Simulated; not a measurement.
# Mg_Cd (−1) in a 80-atom cell of MgCdC2O6 (R-3)

Aim: the structure, spin and electronic states of Mg_Cd in MgCdC2O6 (R-3) with charge −1. The model is a cell of 80 host atoms with 1 Cd taken out and 1 Mg put in.

Program: an electronic-structure code. Level of theory: plane-wave PAW DFT, PBEsol; relaxation and single points of a defect supercell at fixed charge in a uniform background. Results are calculated unless marked as measured.

## Step 1: The starting structure

The cell holds 80 atoms: 9 Mg, 7 Cd, 16 C and 48 O. Its edges and angles: a = 11.723 Å, b = 11.723 Å, c = 11.723 Å, α = 48.3°, β = 48.3°, γ = 48.3°. It derives from MgCdC2O6 (space group R-3). Nearest the centre at fractional (0.500, 0.500, 0.500): Mg72 at 0.00 Å, O40 at 2.31 Å, O59 at 2.31 Å, O26 at 2.31 Å, O47 at 2.31 Å, O15 at 2.31 Å, O68 at 2.31 Å, C44 at 3.09 Å. The cell carries charge −1.

Known beforehand: the electronic dielectric constant, (3.41, 3.41, 2.62), and the static one, (8.69, 8.69, 7.25), computed on the host (DFPT, PBEsol).

The cell's shortest repeat is 9.6 Å.

The run is spin-polarised, with the moment locked to 1 μB.

## Step 2: Relaxation, PBEsol

Random displacements of about 0.05 Å break the site symmetry at the start, so that the relaxation can reach a distorted minimum if there is one. Forces are taken at one point at (¼, ¼, ¼). The cell holds 1 electron more than the neutral one, with a uniform background that keeps it neutral on the whole. The electron count is odd, so at least one spin is unpaired; this run locks the moment at 1 μB.

Contents of qm1_M1.relax/input.yaml:

```yaml
crystal:
  lattice:
    - [4.79420872, 2.76793773, 10.33358203]
    - [-4.79420872, 2.76793773, 10.33358203]
    - [0.0, -5.53587536, 10.33358206]
  atoms:
    - { symbol: Mg, position: [0.25, 0.25, 0.25] }
    - { symbol: Cd, position: [0.0, 0.0, 0.0] }
    - { symbol: C, position: [0.12257724, 0.12257724, 0.12257724] }
    - { symbol: C, position: [0.37742276, 0.37742276, 0.37742276] }
    - { symbol: O, position: [0.24990548, 0.48207437, 0.13630137] }
    - { symbol: O, position: [0.48207437, 0.13630137, 0.24990548] }
    - { symbol: O, position: [0.13630137, 0.24990548, 0.48207437] }
    - { symbol: O, position: [0.25009452, 0.01792563, 0.36369863] }
    - { symbol: O, position: [0.01792563, 0.36369863, 0.25009452] }
    - { symbol: O, position: [0.36369863, 0.25009452, 0.01792563] }
    - { symbol: Mg, position: [0.25, 0.25, 0.75] }
    - { symbol: Cd, position: [0.0, 0.0, 0.5] }
    - { symbol: C, position: [0.12257724, 0.12257724, 0.62257724] }
    - { symbol: C, position: [0.37742276, 0.37742276, 0.87742276] }
    - { symbol: O, position: [0.24990548, 0.48207437, 0.63630137] }
    - { symbol: O, position: [0.48207437, 0.13630137, 0.74990548] }
    - { symbol: O, position: [0.13630137, 0.24990548, 0.98207437] }
    - { symbol: O, position: [0.25009452, 0.01792563, 0.86369863] }
    - { symbol: O, position: [0.01792563, 0.36369863, 0.75009452] }
    - { symbol: O, position: [0.36369863, 0.25009452, 0.51792563] }
    - { symbol: Mg, position: [0.25, 0.75, 0.25] }
    - { symbol: Cd, position: [0.0, 0.5, 0.0] }
    - { symbol: C, position: [0.12257724, 0.62257724, 0.12257724] }
    - { symbol: C, position: [0.37742276, 0.87742276, 0.37742276] }
    - { symbol: O, position: [0.24990548, 0.98207437, 0.13630137] }
    - { symbol: O, position: [0.48207437, 0.63630137, 0.24990548] }
    - { symbol: O, position: [0.13630137, 0.74990548, 0.48207437] }
    - { symbol: O, position: [0.25009452, 0.51792563, 0.36369863] }
    - { symbol: O, position: [0.01792563, 0.86369863, 0.25009452] }
    - { symbol: O, position: [0.36369863, 0.75009452, 0.01792563] }
    - { symbol: Mg, position: [0.25, 0.75, 0.75] }
    - { symbol: Cd, position: [0.0, 0.5, 0.5] }
    - { symbol: C, position: [0.12257724, 0.62257724, 0.62257724] }
    - { symbol: C, position: [0.37742276, 0.87742276, 0.87742276] }
    - { symbol: O, position: [0.24990548, 0.98207437, 0.63630137] }
    - { symbol: O, position: [0.48207437, 0.63630137, 0.74990548] }
    - { symbol: O, position: [0.13630137, 0.74990548, 0.98207437] }
    - { symbol: O, position: [0.25009452, 0.51792563, 0.86369863] }
    - { symbol: O, position: [0.01792563, 0.86369863, 0.75009452] }
    - { symbol: O, position: [0.36369863, 0.75009452, 0.51792563] }
    - { symbol: Mg, position: [0.75, 0.25, 0.25] }
    - { symbol: Cd, position: [0.5, 0.0, 0.0] }
    - { symbol: C, position: [0.62257724, 0.12257724, 0.12257724] }
    - { symbol: C, position: [0.87742276, 0.37742276, 0.37742276] }
    - { symbol: O, position: [0.74990548, 0.48207437, 0.13630137] }
    - { symbol: O, position: [0.98207437, 0.13630137, 0.24990548] }
    - { symbol: O, position: [0.63630137, 0.24990548, 0.48207437] }
    - { symbol: O, position: [0.75009452, 0.01792563, 0.36369863] }
    - { symbol: O, position: [0.51792563, 0.36369863, 0.25009452] }
    - { symbol: O, position: [0.86369863, 0.25009452, 0.01792563] }
    - { symbol: Mg, position: [0.75, 0.25, 0.75] }
    - { symbol: Cd, position: [0.5, 0.0, 0.5] }
    - { symbol: C, position: [0.62257724, 0.12257724, 0.62257724] }
    - { symbol: C, position: [0.87742276, 0.37742276, 0.87742276] }
    - { symbol: O, position: [0.74990548, 0.48207437, 0.63630137] }
    - { symbol: O, position: [0.98207437, 0.13630137, 0.74990548] }
    - { symbol: O, position: [0.63630137, 0.24990548, 0.98207437] }
    - { symbol: O, position: [0.75009452, 0.01792563, 0.86369863] }
    - { symbol: O, position: [0.51792563, 0.36369863, 0.75009452] }
    - { symbol: O, position: [0.86369863, 0.25009452, 0.51792563] }
    - { symbol: Mg, position: [0.75, 0.75, 0.25] }
    - { symbol: Cd, position: [0.5, 0.5, 0.0] }
    - { symbol: C, position: [0.62257724, 0.62257724, 0.12257724] }
    - { symbol: C, position: [0.87742276, 0.87742276, 0.37742276] }
    - { symbol: O, position: [0.74990548, 0.98207437, 0.13630137] }
    - { symbol: O, position: [0.98207437, 0.63630137, 0.24990548] }
    - { symbol: O, position: [0.63630137, 0.74990548, 0.48207437] }
    - { symbol: O, position: [0.75009452, 0.51792563, 0.36369863] }
    - { symbol: O, position: [0.51792563, 0.86369863, 0.25009452] }
    - { symbol: O, position: [0.86369863, 0.75009452, 0.01792563] }
    - { symbol: Mg, position: [0.75, 0.75, 0.75] }
    - { symbol: Mg, position: [0.5, 0.5, 0.5] }
    - { symbol: C, position: [0.62257724, 0.62257724, 0.62257724] }
    - { symbol: C, position: [0.87742276, 0.87742276, 0.87742276] }
    - { symbol: O, position: [0.74990548, 0.98207437, 0.63630137] }
    - { symbol: O, position: [0.98207437, 0.63630137, 0.74990548] }
    - { symbol: O, position: [0.63630137, 0.74990548, 0.98207437] }
    - { symbol: O, position: [0.75009452, 0.51792563, 0.86369863] }
    - { symbol: O, position: [0.51792563, 0.86369863, 0.75009452] }
    - { symbol: O, position: [0.86369863, 0.75009452, 0.51792563] }
  host:
    repeats: [2, 2, 2]
    atoms:
      - { symbol: Mg, position: [0.5, 0.5, 0.5] }
      - { symbol: Cd, position: [0.0, 0.0, 0.0] }
      # ... 8 more atoms of the perfect host
total_charge: -1
basis:
  ecutwfc: 420
  xc_grid: 2
hamiltonian:
  xc: pbesol
kpoints:
  mp_grid: { grid: [1, 1, 1], shift: [0.25, 0.25, 0.25] }
magnetization:
  spin_polarized: true
  initial_magnetization: 1
  spin_locking: { lock_magnetization: hard }
scf:
  occupations: { method: fixed }
  max_iter: 60
output:
  forces: true
  charged_corrections:
    epsilon: [3.41, 3.41, 2.62]
    static_epsilon: [8.69, 8.69, 7.25]
    defect_position: [0.5, 0.5, 0.5]
relax:
  f_tol: 0.02
  max_steps: 80
  random_displacement: { amplitude: 0.05, seed: 526 }
checkpoint:
  write: "../qm1_M1.relax.run"
  compress: false
  write_wavefunctions: true
  write_every: 100000
```

Launch:

```console
$ dft run input.yaml --threads 4 --pin off --max-ram 7536MiB --backend cpu --events-out ev --progress --plain --runs-dir out
```

Numbers of over 12 decimals in the logs are rounded to 6 here.

Log:

```text
[... repeated set-up lines and file paths are left out, and long positions are rounded to six places ...]
Engine: dft, x86_64-unknown-linux-gnu
Pseudopotentials: kind: paw
Pseudopotential: Mg, paw, valence charge 10, recommended cutoff 420 eV (normal), Mg.paw
Pseudopotential: Cd, paw, valence charge 20, recommended cutoff 420 eV (normal), Cd.paw
Pseudopotential: C, paw, valence charge 4, recommended cutoff 420 eV (normal), C.paw
Pseudopotential: O, paw, valence charge 6, recommended cutoff 420 eV (normal), O.paw
Functional definition: PBEsol
  exchange = pbesol_x
  correlation = pbesol_c
Crystal: 80 atoms, lattice volume = 822.764 Å³
Basis set: ecut = 420 eV, 15995 PW (Γ), exchange–correlation on 160×160×160 points (8 copies of the dense FFT grid, shifted against one another)
Bands: 372, of which v1, the nominal top of the filled ones, is band 292 counted from 1 (291 counted from 0)
Symmetry: 1 space group operations
k-points: 1
Non-local potential: Mg, projectors of the file, l = 0: 3, l = 1: 2, l = 2: 1
Non-local potential: Cd, projectors of the file, l = 0: 3, l = 1: 2, l = 2: 2, l = 3: 1
Non-local potential: C, projectors of the file, l = 0: 2, l = 1: 2, l = 2: 1
Non-local potential: O, projectors of the file, l = 0: 2, l = 1: 2, l = 2: 1
PAW form: soft (Blöchl's): semilocal exchange-correlation on the pseudo side does not see the compensation charge
PAW frozen core: Mg, regenerated for the run's functional, and the local potential with it (the file was generated under x = pbe(κ = 0.804, μ = 0.219515), c = pbe(β = 0.066725))
PAW frozen core: Cd, regenerated for the run's functional, and the local potential with it (the file was generated under x = pbe(κ = 0.804, μ = 0.219515), c = pbe(β = 0.066725))
PAW frozen core: C, regenerated for the run's functional, and the local potential with it (the file was generated under x = pbe(κ = 0.804, μ = 0.219515), c = pbe(β = 0.066725))
PAW frozen core: O, regenerated for the run's functional, and the local potential with it (the file was generated under x = pbe(κ = 0.804, μ = 0.219515), c = pbe(β = 0.066725))
PAW one-centre angular grid: Mg, 110 points (default); XC on 64 Gauss nodes
PAW one-centre angular grid: Cd, 590 points (default); XC on 64 Gauss nodes
PAW one-centre angular grid: C, 110 points (default); XC on 64 Gauss nodes
PAW one-centre angular grid: O, 110 points (default); XC on 64 Gauss nodes
Initial density: superposition of atomic densities (chi_scale 0.1, normalization cell, long waves kept (reshape's long-wave potential 0.38 eV rms))
Starting moments: Σ|m| = 1 μB on 80 of 80 sites
Initial wavefunctions: pseudopotential atomic-orbital guess
Functional: x = pbesol(κ = 0.804, μ = 0.123457), c = pbesol(β = 0.046)
SCF iter   1: F=—  HF=-105417.330318 eV  |F-HF|=—  |Δ(HF+E_count)|=         —  Δρ=6.16e-2 (↑6.10e-2 ↓6.16e-2)  dr2=1.26e2  dr2_m=2.37e-2  M=1.000 μB ∫|m|=1.011 μB  β_m=0.30  ethr=3.10e-3  ⟨swp⟩=5.0  Hψ=2130  notcnv=0  defer=156
preconditioner: auto → Resta (q_TF=auto, 2.576 Å⁻¹)  ε∞=3.5  [insulator: Δε(μ)=0.597 eV  Ē_g=17.340 eV  n_scr=230 (ndim 8)  ℏωp=27.6 eV  f_vac=0.000  ε∞_Penn≈3.5]
spin=Collinear: Resta preconditioning applied to the charge; magnetization (m = ρ↑ − ρ↓) channel mixes plain (no charge-response kernel on spin).
SCF iter   2: F=—  HF=-105387.819782 eV  |F-HF|=—  |Δ(HF+E_count)|=    2.95e1  Δρ=3.68e-2 (↑3.62e-2 ↓3.68e-2)  dr2=4.62e1  dr2_m=1.10e-2  M=1.000 μB ∫|m|=1.011 μB  β_m=0.50  ethr=3.10e-3  ⟨swp⟩=3.0  Hψ=1381  notcnv=0  defer=156
SCF iter   3: F=—  HF=-105373.306199 eV  |F-HF|=—  |Δ(HF+E_count)|=    1.45e1  Δρ=1.02e-2 (↑1.01e-2 ↓1.02e-2)  dr2=2.60e0  dr2_m=2.27e-3  M=1.000 μB ∫|m|=1.044 μB  β_m=0.67  ethr=3.10e-3  ⟨swp⟩=3.5  Hψ=1984  notcnv=0  defer=155
SCF iter   4: F=—  HF=-105372.788211 eV  |F-HF|=—  |Δ(HF+E_count)|=   5.18e-1  Δρ=4.20e-3 (↑4.20e-3 ↓3.99e-3)  dr2=4.42e-1  dr2_m=1.64e-3  M=1.000 μB ∫|m|=1.072 μB  β_m=0.63  ethr=4.46e-4  ⟨swp⟩=2.0  Hψ=1337  notcnv=0  defer=156
SCF iter   5: F=—  HF=-105372.701288 eV  |F-HF|=—  |Δ(HF+E_count)|=   8.69e-2  Δρ=1.34e-3 (↑1.34e-3 ↓9.39e-4)  dr2=6.97e-2  dr2_m=1.73e-3  M=1.000 μB ∫|m|=1.081 μB  β_m=0.69  ethr=7.59e-5  ⟨swp⟩=2.5  Hψ=1052  notcnv=0  defer=157
SCF iter   6: F=—  HF=-105372.716421 eV  |F-HF|=—  |Δ(HF+E_count)|=   1.51e-2  Δρ=2.39e-3 (↑2.39e-3 ↓5.32e-4)  dr2=2.47e-1  dr2_m=9.90e-3  M=1.000 μB ∫|m|=1.096 μB  β_m=0.55  ethr=1.20e-5  ⟨swp⟩=3.0  Hψ=892  notcnv=0  defer=157  recentre
SCF iter   7: F=—  HF=-105372.711978 eV  |F-HF|=—  |Δ(HF+E_count)|=   4.44e-3  Δρ=8.94e-4 (↑8.94e-4 ↓3.33e-4)  dr2=3.26e-2  dr2_m=1.37e-3  M=1.000 μB ∫|m|=1.087 μB  β_m=0.63  ethr=1.20e-5  ⟨swp⟩=2.5  Hψ=721  notcnv=0  defer=157
SCF iter   8: F=—  HF=-105372.711282 eV  |F-HF|=—  |Δ(HF+E_count)|=   6.97e-4  Δρ=2.73e-4 (↑2.73e-4 ↓1.43e-4)  dr2=3.37e-3  dr2_m=1.12e-4  M=1.000 μB ∫|m|=1.086 μB  β_m=0.62  ethr=5.59e-6  ⟨swp⟩=2.0  Hψ=596  notcnv=0  defer=157
SCF iter   9: F=—  HF=-105372.711659 eV  |F-HF|=—  |Δ(HF+E_count)|=   3.78e-4  Δρ=8.17e-5 (↑8.17e-5 ↓5.41e-5)  dr2=1.40e-4  dr2_m=8.53e-6  M=1.000 μB ∫|m|=1.086 μB  β_m=0.66  ethr=5.78e-7  ⟨swp⟩=2.0  Hψ=865  notcnv=0  defer=157
SCF iter  10: F=—  HF=-105372.711705 eV  |F-HF|=—  |Δ(HF+E_count)|=   4.61e-5  Δρ=7.08e-5 (↑7.08e-5 ↓2.16e-5)  dr2=2.08e-4  dr2_m=9.24e-6  M=1.000 μB ∫|m|=1.086 μB  β_m=0.66  ethr=2.40e-8  ⟨swp⟩=2.0  Hψ=1037  notcnv=0  defer=157
SCF iter  11: F=—  HF=-105372.711703 eV  |F-HF|=—  |Δ(HF+E_count)|=   1.98e-6  Δρ=1.35e-5 (↑1.35e-5 ↓8.85e-6)  dr2=6.98e-6  dr2_m=2.77e-7  M=1.000 μB ∫|m|=1.086 μB  β_m=0.67  ethr=1.72e-9  ⟨swp⟩=3.0  Hψ=2237  notcnv=0
SCF iter  12: F=-105372.711704 eV  HF=-105372.711704 eV  |F-HF|=1.49e-7  |Δ(HF+E_count)|=   6.61e-7  Δρ=4.68e-6 (↑4.68e-6 ↓3.49e-6)  dr2=5.43e-7  dr2_m=2.31e-8  M=1.000 μB ∫|m|=1.086 μB  ethr=1.20e-9  ⟨swp⟩=3.0  Hψ=1684  notcnv=0
SCF 1 converged in 12 iterations: F = -105372.711704 eV  dr2 = 5.43e-7
  greatest PAW one-centre occupation: 1.000 electrons in one spin orbital (limit 2), on the Cd atom at site 11 (counted from 0), in its partial waves of l = 1
relax step   1: F+E_penalty+E_count = -105372.71170401 eV  Δ(F+E_penalty+E_count) = +0.000e0 eV  max|allowed force component| = 6.592e0 eV/Å  Δτ_max = 0.0000 Å  (12 SCF iters, dr2 threshold 1.00e-5 eV, accepted)
[... the SCF cycles and remarks between the steps are left out from here to the last step ...]
relax step   2: F+E_penalty+E_count = -105374.71391726 eV  Δ(F+E_penalty+E_count) = -2.002e0 eV  max|allowed force component| = 2.992e0 eV/Å  Δτ_max = 0.1960 Å  (7 SCF iters, dr2 threshold 1.00e-4 eV, accepted)
relax step   3: F+E_penalty+E_count = -105375.59343580 eV  Δ(F+E_penalty+E_count) = -8.795e-1 eV  max|allowed force component| = 6.942e-1 eV/Å  Δτ_max = 0.1591 Å  (7 SCF iters, dr2 threshold 1.00e-4 eV, accepted)
relax step   4: F+E_penalty+E_count = -105375.96661487 eV  Δ(F+E_penalty+E_count) = -3.732e-1 eV  max|allowed force component| = 1.829e-1 eV/Å  Δτ_max = 0.1300 Å  (7 SCF iters, dr2 threshold 3.01e-5 eV, accepted)
relax step   5: F+E_penalty+E_count = -105376.01839594 eV  Δ(F+E_penalty+E_count) = -5.178e-2 eV  max|allowed force component| = 5.190e-2 eV/Å  Δτ_max = 0.0468 Å  (7 SCF iters, dr2 threshold 2.09e-6 eV, accepted)
SCF iter   1: F=—  HF=-105376.019727 eV  |F-HF|=—  |Δ(HF+E_count)|=         —  Δρ=3.74e-4 (↑3.68e-4 ↓3.74e-4)  dr2=1.17e-3  dr2_m=1.77e-6  M=1.000 μB ∫|m|=1.107 μB  β_m=0.30  ethr=1.69e-6  ⟨swp⟩=5.0  Hψ=1619  notcnv=0  defer=157
SCF iter   2: F=—  HF=-105376.019639 eV  |F-HF|=—  |Δ(HF+E_count)|=   8.87e-5  Δρ=2.65e-4 (↑2.60e-4 ↓2.65e-4)  dr2=5.98e-4  dr2_m=9.27e-7  M=1.000 μB ∫|m|=1.107 μB  β_m=0.65  ethr=2.01e-7  ⟨swp⟩=2.0  Hψ=1072  notcnv=0  defer=145
SCF iter   3: F=—  HF=-105376.019629 eV  |F-HF|=—  |Δ(HF+E_count)|=   9.41e-6  Δρ=2.80e-5 (↑2.80e-5 ↓2.80e-5)  dr2=2.19e-5  dr2_m=1.06e-8  M=1.000 μB ∫|m|=1.107 μB  β_m=0.69  ethr=1.03e-7  ⟨swp⟩=2.0  Hψ=953  notcnv=0  defer=144
SCF iter   4: F=—  HF=-105376.020050 eV  |F-HF|=—  |Δ(HF+E_count)|=   4.21e-4  Δρ=1.28e-5 (↑1.28e-5 ↓1.28e-5)  dr2=5.09e-6  dr2_m=1.58e-9  M=1.000 μB ∫|m|=1.107 μB  β_m=0.72  ethr=3.75e-9  ⟨swp⟩=2.0  Hψ=1095  notcnv=0  defer=144
SCF iter   5: F=—  HF=-105376.020050 eV  |F-HF|=—  |Δ(HF+E_count)|=   2.68e-7  Δρ=4.50e-6 (↑4.50e-6 ↓4.48e-6)  dr2=4.94e-7  dr2_m=1.64e-10  M=1.000 μB ∫|m|=1.107 μB  β_m=0.72  ethr=8.73e-10  ⟨swp⟩=2.0  Hψ=1055  notcnv=0  defer=144
SCF iter   6: F=-105376.020051 eV  HF=-105376.020051 eV  |F-HF|=3.77e-8  |Δ(HF+E_count)|=   1.15e-7  Δρ=1.71e-6 (↑1.71e-6 ↓1.70e-6)  dr2=6.62e-8  dr2_m=3.80e-11  M=1.000 μB ∫|m|=1.107 μB  ethr=1.72e-11  ⟨swp⟩=4.0  Hψ=2036  notcnv=0
SCF 6 converged in 6 iterations: F = -105376.020051 eV  dr2 = 6.62e-8
relax step   6: F+E_penalty+E_count = -105376.02005064 eV  Δ(F+E_penalty+E_count) = -1.655e-3 eV  max|allowed force component| = 5.550e-3 eV/Å  Δτ_max = 0.0060 Å  (6 SCF iters, accepted)
NSCF: frozen V_eff on 1 k-points
the band table was solved once a step of the walk had ended and its energy, with any forces and stress, was formed, with the checks that follow a solve (3190 applications of the Hamiltonian). They found nothing against the state; [...]
SCF converged after 6 iterations
Stability checked in part: among states of this total moment the steps that led to this state did not find it unstable. No probe was made; neither looks for a lower state of another moment (fixed_total_moment; see scf.lower_state_search)
Magnetization: 1.0000 μB (292.0000 up, 291.0000 down)
Absolute magnetization: 1.1175 μB (∫|ρ↑−ρ↓|, with the PAW one-centre terms)
Spin contamination: 0.0006 ħ² per cell (⟨S²⟩ above its minimum at these occupations)
Per-site moments (μB) at R_I (Å): [(0.000323539, 0.851116), (0.032407, 0.965795), (0.00102966, 0.531504), [... 77 left out ...]
Free energy (F): -105376.020051 eV
Harris-Foulkes:  -105376.020051 eV  (|F-HF|=3.77e-8)
Internal energy: -105376.020051 eV  (E = F + TS)
E sigma→0 (E₀):  -105376.020051 eV
Fermi energy:    9.708672 (↑ 9.708672, ↓ 6.301416) eV
--- Per-component energies (eV) ---
  E_band       = -7210.273762
  E_kinetic    = 14115.989417
  E_local      = -56593.213079  (includes V_loc(G=0)·N_el)
  E_nonlocal   = 3903.449089
  E_hartree    = 22276.109661
  E_xc         = -5725.621485
  E_vxc        = -7290.448565  (∫ρ·V_xc dr)
  E_paw        = -39509.447469  (= ΣΔE_a)
  E_vpaw       = -5898.391780  (= ΣTr[D̂ρ^β])
  E_aug_tail   = 0.120018  (compensation charges beyond the density's cutoff)
  E_ewald      = -43848.361109
  E_core_change = 4.954906  (= ΣΔE_core)
  E_smearing   = -0.000000  (= −TS)
  E_closure    = -0.000000  (closes the sum)
  E_deformation_potential = -14.250549  (in the stress; not in F)
  Σ components = -105376.020051   (vs F -105376.020051, Δ=0.00e0)
--- Forces (eV/Å), atoms counted from 1 ---
  atom   1  Mg    -0.00069194     0.00020098    -0.00554905
  atom   2  Cd     0.00039825    -0.00028417    -0.00018988
  [... 12 atoms left out ...]
  atom  15  O     -0.00019448    -0.00023354    -0.00020408
  [... 10 atoms left out ...]
  atom  26  O      0.00030839     0.00102990    -0.00087032
  [... 6 atoms left out ...]
  atom  33  C     -0.00013883    -0.00073884     0.00010248
  [... 6 atoms left out ...]
  atom  40  O     -0.00026658     0.00112923     0.00014255
  [... 3 atoms left out ...]
  atom  44  C      0.00107003     0.00053682     0.00042135
  [... 2 atoms left out ...]
  atom  47  O      0.00044317     0.00022181    -0.00102501
  [... 5 atoms left out ...]
  atom  53  C      0.00090586    -0.00076027     0.00029635
  [... 5 atoms left out ...]
  atom  59  O     -0.00005743     0.00010621     0.00024423
  [... 8 atoms left out ...]
  atom  68  O      0.00078859    -0.00013741     0.00057433
  [... 3 atoms left out ...]
  atom  72  Mg     0.00004176    -0.00042183     0.00020801
  [... 8 atoms left out ...]
  max |Σ_I F_I| component: 1.05e-4 eV/Å
--- Charged-cell corrections in eV (Makov–Payne, q = -1.000 e, ε = [8.690, 8.690, 7.250]) ---
  F (periodic)     = -105376.020051  (uncorrected; the corrections below are reported, never added to it)
  E_corr1          = +0.263732  (monopole, q²α_M/2ε̄L, of the cell on which ε is isotropic)
  F Makov-Payne    = -105375.756318  (F + E_corr1; no measured alignment; for a localised charge, not one spread in a band: unchecked)
  no potential alignment in this run, which stands beside a crystal: run the host's input off dft write-host-input, and read the two finished runs by dft place-levels (neither reads a slab, a wire or a sheet, whose cell leaves a vacuum)
--- Band table (eV) ---
  k-point 0 ↑: bands = ["-93.7599", "-93.7598", "-93.7598", "-93.4491", [... 364 left out ...] "18.5013", "18.5751", "18.5752", "18.6642"]
  k-point 0 ↓: bands = ["-93.7599", "-93.7598", "-93.7598", "-93.4435", [... 364 left out ...] "18.5378", "18.5948", "18.5949", "18.6999"]
--- Relaxed structure (6 steps of the walk, 6 accepted, 0 SCFs on fresh bases) ---
  F+E_penalty+E_count = -105376.02005064 eV   max|allowed force component| = 5.550e-3 eV/Å
  atoms:
    - { symbol: Mg, position: [0.249180, 0.249352, 0.249119] }
    - { symbol: Cd, position: [-6.584089071188167e-5, 0.000113, -0.000172] }
    [... 12 atoms left out ...]
    - { symbol: O, position: [0.261878, 0.487443, 0.630464] }
    [... 10 atoms left out ...]
    - { symbol: O, position: [0.487220, 0.630706, 0.261841] }
    [... 6 atoms left out ...]
    - { symbol: C, position: [0.129585, 0.623678, 0.619823] }
    [... 6 atoms left out ...]
    - { symbol: O, position: [0.369308, 0.738130, 0.512549] }
    [... 3 atoms left out ...]
    - { symbol: C, position: [0.870218, 0.376575, 0.379857] }
    [... 2 atoms left out ...]
    - { symbol: O, position: [0.630538, 0.262077, 0.487157] }
    [... 5 atoms left out ...]
    - { symbol: C, position: [0.619909, 0.129783, 0.623388] }
    [... 5 atoms left out ...]
    - { symbol: O, position: [0.512587, 0.369485, 0.737909] }
    [... 8 atoms left out ...]
    - { symbol: O, position: [0.737941, 0.512823, 0.369200] }
    [... 3 atoms left out ...]
    - { symbol: Mg, position: [0.499922, 0.500109, 0.499840] }
    [... 8 atoms left out ...]
```

Wall time 2.3 min (4 threads of Intel Xeon 6975P-C (Granite Rapids), shared host); peak memory 3.7 GiB.

[end of part 1 of 2]

[Logs are printed without paths, hosts, clocks, repeated set-up lines and the standing remarks that a program may print on its own settings, such as how far it seeks lower states.]

[Hosts, paths, dates, database ids (printed as entryN), source tags and the programs' standing remarks are cut or masked in the printed files.]

[A defect's name tells the site on which it was built; relaxed atoms can leave that site.]

[For some hosts the program warned that the k-mesh of the response run may be too coarse for force constants and the static dielectric constant; such warnings are not shown here.]
